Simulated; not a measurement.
# Vibrations at H_i in CaWO4 (I4_1/a)

Which modes are local to H_i in CaWO4 (I4_1/a), and how do they shift with mass?

Calculated with an electronic-structure code; plane-wave PAW DFT, LDA; finite-displacement force constants among the atoms nearest to a defect, the others at rest.

## 1. The structure

The cell holds 49 atoms: 8 Ca, 8 W, 32 O and 1 H. Cell: a = 7.286 Å, b = 7.286 Å, c = 11.014 Å, α = 90.0°, β = 90.0°, γ = 90.0°. It derives from CaWO4 (space group I4_1/a). Nearest the centre at fractional (0.250, 0.250, 0.035): H49 at 1.16 Å, O21 at 1.77 Å, O37 at 1.96 Å, O33 at 2.08 Å, O17 at 2.12 Å, O42 at 2.23 Å, O46 at 2.31 Å, W9 at 2.59 Å. The cell carries charge +1.

The cell's shortest repeat is 7.3 Å.

## 2. Vibrational modes, charge +1

Forces under small displacements give the force constants. A mode that lives on the defect needs only the atoms around it, at up to six displacements each.

The 5 atoms nearest to the defect's light atom are displaced in turn, the others stay at rest.

phon.qp1/input.yaml

```yaml
crystal:
  lattice:
    - [5.15230068, 5.15230068, 0.0]
    - [-5.15230068, 5.15230068, 0.0]
    - [0.0, 0.0, 11.01412264]
  atoms:
    - { symbol: Ca, position: [0.24756542893, 0.24436922128, 0.75025889292] }
    - { symbol: Ca, position: [0.24885400041, 0.7542121725, 0.24726890941] }
    - { symbol: Ca, position: [0.74018702209, 0.24810748197, 0.2485366055] }
    - { symbol: Ca, position: [0.75006965987, 0.74787617931, 0.74358600057] }
    - { symbol: Ca, position: [-0.00488226285, -0.00532076937, 0.50236572373] }
    - { symbol: Ca, position: [-0.00460791457, 0.50143459953, -0.00414023029] }
    - { symbol: Ca, position: [0.50478796796, -0.02301041776, -0.01019800581] }
    - { symbol: Ca, position: [0.50152878099, 0.50071539873, 0.49952795895] }
    - { symbol: W, position: [0.22230428197, 0.25512034706, 0.26942038714] }
    - { symbol: W, position: [0.25160847936, 0.74448148252, 0.74584545867] }
    - { symbol: W, position: [0.74917548224, 0.24691065722, 0.7440124909] }
    - { symbol: W, position: [0.7481380374, 0.74946141859, 0.25092534276] }
    - { symbol: W, position: [-0.00447317611, -0.00286102556, -0.00616420459] }
    - { symbol: W, position: [0.00409510512, 0.49868979403, 0.49955819474] }
    - { symbol: W, position: [0.49495220297, -0.00117094997, 0.49867211717] }
    - { symbol: W, position: [0.49618203704, 0.5048151688, -0.00868184889] }
    - { symbol: O, position: [0.03608459689, 0.2016796144, 0.90817645864] }
    - { symbol: O, position: [0.03847760141, 0.70085052831, 0.41335181027] }
    - { symbol: O, position: [0.5249023061, 0.19931480061, 0.40596584589] }
    - { symbol: O, position: [0.54257418076, 0.70364607775, 0.90063954428] }
    - { symbol: O, position: [0.43707500057, 0.27925653291, 0.93457667605] }
    - { symbol: O, position: [0.45994828403, 0.79879635341, 0.4089087175] }
    - { symbol: O, position: [0.98219221515, 0.29916981251, 0.400616994] }
    - { symbol: O, position: [0.95216381257, 0.79339489654, 0.90756565034] }
    - { symbol: O, position: [0.19785110355, 0.03909155263, 0.34259432112] }
    - { symbol: O, position: [0.22101587131, 0.54440904102, 0.83890699965] }
    - { symbol: O, position: [0.70657765323, 0.04808558311, 0.83333273715] }
    - { symbol: O, position: [0.70965232212, 0.54535611762, 0.33826450266] }
    - { symbol: O, position: [0.28863946573, 0.46265034834, 0.34220443095] }
    - { symbol: O, position: [0.28452275382, 0.94596491567, 0.83442988302] }
    - { symbol: O, position: [0.77225991078, 0.44259636952, 0.84087084908] }
    - { symbol: O, position: [0.79044035444, 0.95230207945, 0.33792690367] }
    - { symbol: O, position: [0.04647897194, 0.29860860841, 0.16416936201] }
    - { symbol: O, position: [0.04719147175, 0.78092154521, 0.65961319296] }
    - { symbol: O, position: [0.54262551217, 0.29032331114, 0.66196648992] }
    - { symbol: O, position: [0.55003539633, 0.79449779536, 0.16083679667] }
    - { symbol: O, position: [0.42535453111, 0.20531517084, 0.16727280932] }
    - { symbol: O, position: [0.4526539947, 0.71256690851, 0.65567640539] }
    - { symbol: O, position: [0.95364150345, 0.21215921689, 0.65655891603] }
    - { symbol: O, position: [0.94675528514, 0.70668613019, 0.16094292413] }
    - { symbol: O, position: [0.20330349923, 0.46156639051, 0.58955589912] }
    - { symbol: O, position: [0.19556201335, 0.95793532739, 0.08228162601] }
    - { symbol: O, position: [0.6874949694, 0.46003812876, 0.08670047621] }
    - { symbol: O, position: [0.69882245864, 0.96663988349, 0.58678896433] }
    - { symbol: O, position: [0.29464797805, 0.03714618484, 0.58774158051] }
    - { symbol: O, position: [0.30337501184, 0.55320151987, 0.08391159262] }
    - { symbol: O, position: [0.79816387151, 0.04473445396, 0.08477729401] }
    - { symbol: O, position: [0.79982449109, 0.52952341185, 0.58662017248] }
    - { symbol: H, position: [0.39364969321, 0.23586585355, 0.07995859971] }
  host:
    repeats: [1, 1, 1]
    atoms:
      - { symbol: Ca, position: [0.25, 0.25, 0.75] }
      - { symbol: Ca, position: [0.25, 0.75, 0.25] }
      # ... 46 more atoms of the perfect host
total_charge: 1
basis:
  ecutwfc: 420
  xc_grid: 2
hamiltonian:
  xc: lda
kpoints:
  mp_grid: { grid: [1, 1, 1] }
scf:
  occupations: { method: fermi_dirac, width: 0.01 }
  max_iter: 100
output: {}
checkpoint:
  read: "../qp1.relax_smeared.run"
  write: "../phon.qp1.run"
  compress: false
  write_wavefunctions: false
  write_every: 100000
phonons:
  supercell: [1, 1, 1]
  displaced_sites: [6, 15, 20, 36, 48]
```

Command:

```sh
$ dft run input.yaml --threads 4 --pin off --max-ram 7536MiB --backend cpu --events-out ev --progress --plain --runs-dir out
```

Numbers of over 12 decimals in the logs are rounded to 6 here.

The log of the run:

```text
[... repeated set-up lines and file paths are left out, and long positions are rounded to six places ...]
Engine: dft, x86_64-unknown-linux-gnu
Pseudopotentials: kind: paw
Pseudopotential: Ca, paw, valence charge 10, recommended cutoff 420 eV (normal), Ca.paw
Pseudopotential: W, paw, valence charge 14, recommended cutoff 420 eV (normal), W.paw
Pseudopotential: O, paw, valence charge 6, recommended cutoff 420 eV (normal), O.paw
Pseudopotential: H, paw, valence charge 1, recommended cutoff 420 eV (normal), H.paw
Functional definition: SPW92
  exchange = slater_x
  correlation = pw_c
Crystal: 49 atoms, lattice volume = 584.766 Å³
Basis set: ecut = 420 eV, 11429 PW (Γ), exchange–correlation on 100×100×150 points (8 copies of the dense FFT grid, shifted against one another)
Bands: 241, of which v1, the nominal top of the filled ones, is band 192 counted from 1 (191 counted from 0)
Symmetry: 1 space group operations
k-points: 1
Non-local potential: Ca, projectors of the file, l = 0: 3, l = 1: 2, l = 2: 2
Non-local potential: W, projectors of the file, l = 0: 3, l = 1: 2, l = 2: 2, l = 3: 1
Non-local potential: O, projectors of the file, l = 0: 2, l = 1: 2, l = 2: 1
Non-local potential: H, projectors of the file, l = 0: 2, l = 1: 1
PAW form: soft (Blöchl's): semilocal exchange-correlation on the pseudo side does not see the compensation charge
PAW frozen core: Ca, regenerated for the run's functional, and the local potential with it (the file was generated under x = pbe(κ = 0.804, μ = 0.219515), c = pbe(β = 0.066725))
PAW frozen core: W, regenerated for the run's functional, and the local potential with it (the file was generated under x = pbe(κ = 0.804, μ = 0.219515), c = pbe(β = 0.066725))
PAW frozen core: O, regenerated for the run's functional, and the local potential with it (the file was generated under x = pbe(κ = 0.804, μ = 0.219515), c = pbe(β = 0.066725))
PAW one-centre angular grid: Ca, 110 points (default); XC on 64 Gauss nodes
PAW one-centre angular grid: W, 590 points (default); XC on 64 Gauss nodes
PAW one-centre angular grid: O, 110 points (default); XC on 64 Gauss nodes
PAW one-centre angular grid: H, 110 points (default); XC on 64 Gauss nodes
Initial density: read from a saved state, or passed on in memory by an earlier SCF of this step, an earlier step, the calling program or the single point that the run made first
Initial wavefunctions: those read from a saved state, or passed on in memory by an earlier step or the calling program
Functional: x = slater, c = lda
iter 1 solved again at ethr=2.13e-11 eV; its pass at ethr=3.10e-3 eV (dr2=8.17e-8 eV) is discarded
SCF iter   1: F=—  HF=-113061.642629 eV  |F-HF|=—  |Δ(HF+E_count)|=         —  Δρ=3.87e-6  dr2=8.17e-8  ethr=2.13e-11  ⟨swp⟩=2.0  Hψ=673  notcnv=0
preconditioner: auto → Resta (q_TF=auto, 2.544 Å⁻¹)  ε∞=4.7  [insulator: Δε(μ)=3.331 eV  Ē_g=13.918 eV  σ=0.010 eV  W_gap=1.00  n_scr=152 (ndim 8)  ℏωp=26.8 eV  f_vac=0.030  D(μ)=0.00/eV (n_scr^D=0)  ε∞_Penn≈4.7]
SCF iter   2: F=—  HF=-113061.642629 eV  |F-HF|=—  |Δ(HF+E_count)|=   1.09e-8  Δρ=1.83e-6  dr2=2.02e-8  ethr=2.13e-11  ⟨swp⟩=2.0  Hψ=360  notcnv=0
SCF iter   3: F=—  HF=-113061.642629 eV  |F-HF|=—  |Δ(HF+E_count)|=   1.82e-9  Δρ=9.49e-7  dr2=6.70e-9  ethr=5.26e-12  ⟨swp⟩=2.0  Hψ=308  notcnv=0
SCF iter   4: F=—  HF=-113061.642629 eV  |F-HF|=—  |Δ(HF+E_count)|=  2.47e-10  Δρ=4.93e-7  dr2=1.50e-9  ethr=1.75e-12  ⟨swp⟩=2.0  Hψ=316  notcnv=0
SCF iter   5: F=-113061.642629 eV  HF=-113061.642629 eV  |F-HF|=1.46e-11  |Δ(HF+E_count)|=  1.75e-10  Δρ=1.13e-7  dr2=5.82e-11  ethr=1.00e-12  ⟨swp⟩=4.0  Hψ=926  notcnv=0
SCF 1 converged in 5 iterations: F = -113061.642629 eV  dr2 = 5.82e-11
[...]
SCF 2 converged in 9 iterations: F = -113061.642606 eV  dr2 = 2.35e-12
[...]
SCF 3 converged in 4 iterations: F = -113061.642608 eV  dr2 = 5.48e-12
[...]
SCF 8 converged in 11 iterations: F = -113061.642567 eV  dr2 = 5.31e-13
[...]
SCF 9 converged in 6 iterations: F = -113061.642582 eV  dr2 = 2.22e-13
[...]
SCF 10 converged in 9 iterations: F = -113061.642601 eV  dr2 = 2.45e-12
[...]
SCF 11 converged in 6 iterations: F = -113061.642600 eV  dr2 = 1.46e-13
[...]
SCF 12 converged in 10 iterations: F = -113061.642496 eV  dr2 = 5.07e-12
[...]
SCF 13 converged in 5 iterations: F = -113061.642504 eV  dr2 = 5.66e-12
[...]
SCF 14 converged in 9 iterations: F = -113061.642590 eV  dr2 = 2.66e-12
[...]
SCF 27 converged in 5 iterations: F = -113061.642595 eV  dr2 = 5.41e-12
[...]
SCF 28 converged in 11 iterations: F = -113061.642606 eV  dr2 = 3.22e-13
[...]
SCF 29 converged in 5 iterations: F = -113061.642606 eV  dr2 = 5.60e-12
[...]
SCF 30 converged in 11 iterations: F = -113061.642605 eV  dr2 = 2.78e-12
[...]
SCF 31 converged in 6 iterations: F = -113061.642603 eV  dr2 = 9.95e-13
SCF converged after 5 iterations
Free energy (F): -113061.642629 eV
Harris-Foulkes:  -113061.642629 eV  (|F-HF|=1.46e-11)
Internal energy: -113061.642629 eV  (E = F + TS)
E sigma→0 (E₀):  -113061.642629 eV
Fermi energy:    9.587343 eV
--- Per-component energies (eV) ---
  E_band       = -2948.351225
  E_kinetic    = 11400.129606
  E_local      = -24468.363113  (includes V_loc(G=0)·N_el)
  E_nonlocal   = 2176.838998
  E_hartree    = 8465.469368
  E_xc         = -5517.234457
  E_vxc        = -6247.997334  (∫ρ·V_xc dr)
  E_paw        = -77712.192381  (= ΣΔE_a)
  E_vpaw       = -2739.976720  (= ΣTr[D̂ρ^β])
  E_aug_tail   = 0.078685  (compensation charges beyond the density's cutoff)
  E_ewald      = -27414.001373
  E_core_change = 7.632037  (= ΣΔE_core)
  E_smearing   = -0.000000  (= −TS)
  E_closure    = 0.000000  (closes the sum)
  E_deformation_potential = 18.051938  (in the stress; not in F)
  Σ components = -113061.642629   (vs F -113061.642629, Δ=0.00e0)
--- Forces (eV/Å), atoms counted from 1 ---
  atom   1  Ca    -0.00005224     0.00033449     0.00038835
  atom   2  Ca    -0.00072353    -0.00005005     0.00003550
  [... 3 atoms left out ...]
  atom   6  Ca    -0.00126555    -0.00046828     0.00035764
  [... 2 atoms left out ...]
  atom   9  W     -0.00256804     0.00047541    -0.00131153
  [... 6 atoms left out ...]
  atom  16  W      0.00117802    -0.00011466    -0.00166503
  atom  17  O      0.00043157     0.00011181     0.00005003
  [... 3 atoms left out ...]
  atom  21  O      0.00147395    -0.00282771    -0.00070257
  [... 11 atoms left out ...]
  atom  33  O      0.00157338     0.00139118     0.00224889
  [... 3 atoms left out ...]
  atom  37  O     -0.00289133     0.00021534    -0.00175914
  [... 4 atoms left out ...]
  atom  42  O     -0.00048538     0.00043563     0.00055264
  [... 3 atoms left out ...]
  atom  46  O     -0.00163879     0.00080554     0.00043330
  [... 2 atoms left out ...]
  atom  49  H     -0.00034172    -0.00030830     0.00250238
  max |Σ_I F_I| component: 2.41e-6 eV/Å
--- Band table (eV) ---
  k-point 0: bands = ["-66.1520", "-65.8065", "-65.7388", "-65.6639", [... 233 left out ...] "15.7622", "15.8312", "15.8564", "15.8995"]
--- Phonons: 30 displaced members + reference (amplitude 0.0025 Å, Σ member SCF iterations 231) ---
  symmetry images taken by strict's conditions (phonons.symmetry_images: auto; settled by no image being taken that strict refuses)
  force constants formed among 5 of 49 sites (Ca 6, W 15, O 20, O 36, H 48); the other 44 at rest. The modes move the named sites alone.
  the frequencies, the zero-point energy and the sums are of the block with the acoustic sum rule laid on its rows. Row sums over every site: 2.5e-4 eV/Å² at the most
  transpose residual: 4.1e-4 eV/Å²
  largest component of a force at the reference: 2.9e-3 eV/Å on a named site, 3.9e-3 eV/Å on a site at rest
  frequencies among the named sites at Γ of the cell (cm⁻¹): 184.30 197.33 221.20 226.88 257.81 274.37 294.83 303.92 331.98 367.01 658.39 795.50 914.86 1120.20 2901.40
  unstable modes among the named sites: 0
  frequencies as built, with no sum rule (cm⁻¹): 184.30 197.33 221.19 226.88 257.81 274.36 294.83 303.92 331.98 367.01 658.39 795.50 914.86 1120.19 2901.40
  zero-point energy: 0.561026 eV/cell   skipped modes (ω ≤ 0): 0
  not written: the harmonic force-constant file, the file of eigenvectors (these modes' are written with the force constants), the density of states and the dispersion, which are of every site
```

Run time: 44 s. Hardware: 4 threads of Intel Xeon 6975P-C (Granite Rapids), shared host; peak memory 0.9 GiB.

Frequencies (cm⁻¹): 184, 197, 221, 227, 258, 274, 295, 304, 332, 367, 658, 796, 915, 1120, 2901.

The highest modes, neighbours within 0.3 cm⁻¹ together, with the atoms that hold the largest share of the mass-weighted motion:

```tsv
mode (cm⁻¹)	modes	mostly on	share
2901	1	H49	0.94
1120	1	H49	0.96
915	1	H49	0.95
796	1	O21	0.91
658	1	O37	0.95
367	1	2 O atoms	0.89
332	1	W16	0.55
304	1	W16	0.63
295	1	O37	0.91
274	1	O37	0.57
258	1	W16	0.45
227	1	Ca7	0.89
```

Displacements in the mode at 2901 cm⁻¹, the longest set to 1:

```tsv
atom	x	y	z
H49	0.34	0.01	0.94
O37	-0.02	0.00	-0.06
```

The same force constants with one atom's mass changed (harmonic; one of equivalent atoms and modes; a selection: the three modes with most weight on each atom were tried, and rows pass where the shift fits the atom's share). 0.113 u is the muon, whose zero-point motion makes the harmonic value poor.

```tsv
atom	mass (u)	new mass (u)	mode (cm⁻¹)	with the new mass (cm⁻¹)	old over new
H49	1.008	0.113	2901	8403	0.345
H49	1.008	2.014	2901	2119	1.369
H49	1.008	2.014	1120	837	1.339
H49	1.008	2.014	915	680	1.346
H49	1.008	3.016	2901	1785	1.625
O21	15.999	17.999	796	754	1.055
O37	15.999	17.999	658	623	1.058
O21	15.999	17.999	367	353	1.040
O37	15.999	17.999	295	279	1.057
O37	15.999	17.999	274	265	1.035
O21	15.999	17.999	258	251	1.027
```

## 3. What came out

```
atoms displaced      : 5
highest modes        : 2901, 1120, 915, 796 cm⁻¹
highest mode lies on : H49, share 0.94
```

What this shows: The highest mode among the displaced atoms lies at 2901 cm⁻¹, with a share of 0.94 on H49. More than 3 % above the host's highest zone-centre mode (917 cm⁻¹, from a linear-response run of the host's unit cell, which may be at another functional or a lower cutoff, so it is good to some per cent) lie 2901 cm⁻¹ (H49), 1120 cm⁻¹ (H49). A mode above the host's spectrum can't spread into the crystal, and holding atoms can only lower the highest mode, so that one is local unless the host has higher modes off the zone centre. In the relaxed cell the nearest neighbours of H49 are O37 at 1.01 Å, O21 at 1.66 Å and Ca7 at 2.28 Å. Deuterium moves the 2901 cm⁻¹ mode to 2119 cm⁻¹, a ratio of 1.369 against √2 = 1.414 for a hydrogen on a fixed wall. These values are harmonic: anharmonicity lowers a free stretch of hydrogen by some per cent, and for hydrogen in a short hydrogen bond or a bridge it is much larger. Limits: harmonic modes at zero temperature, the far atoms held, one cell of 49 atoms sampled at the zone centre, and LDA's own bond lengths, which move frequencies by a few per cent.

[Logs are printed without paths, hosts, clocks, repeated set-up lines and the standing remarks that a program may print on its own settings, such as how far it seeks lower states.]

[Hosts, paths, dates, database ids (printed as entryN), source tags and the programs' standing remarks are cut or masked in the printed files.]

[For some hosts the program warned that the k-mesh of the response run may be too coarse for force constants and the static dielectric constant; such warnings are not shown here.]
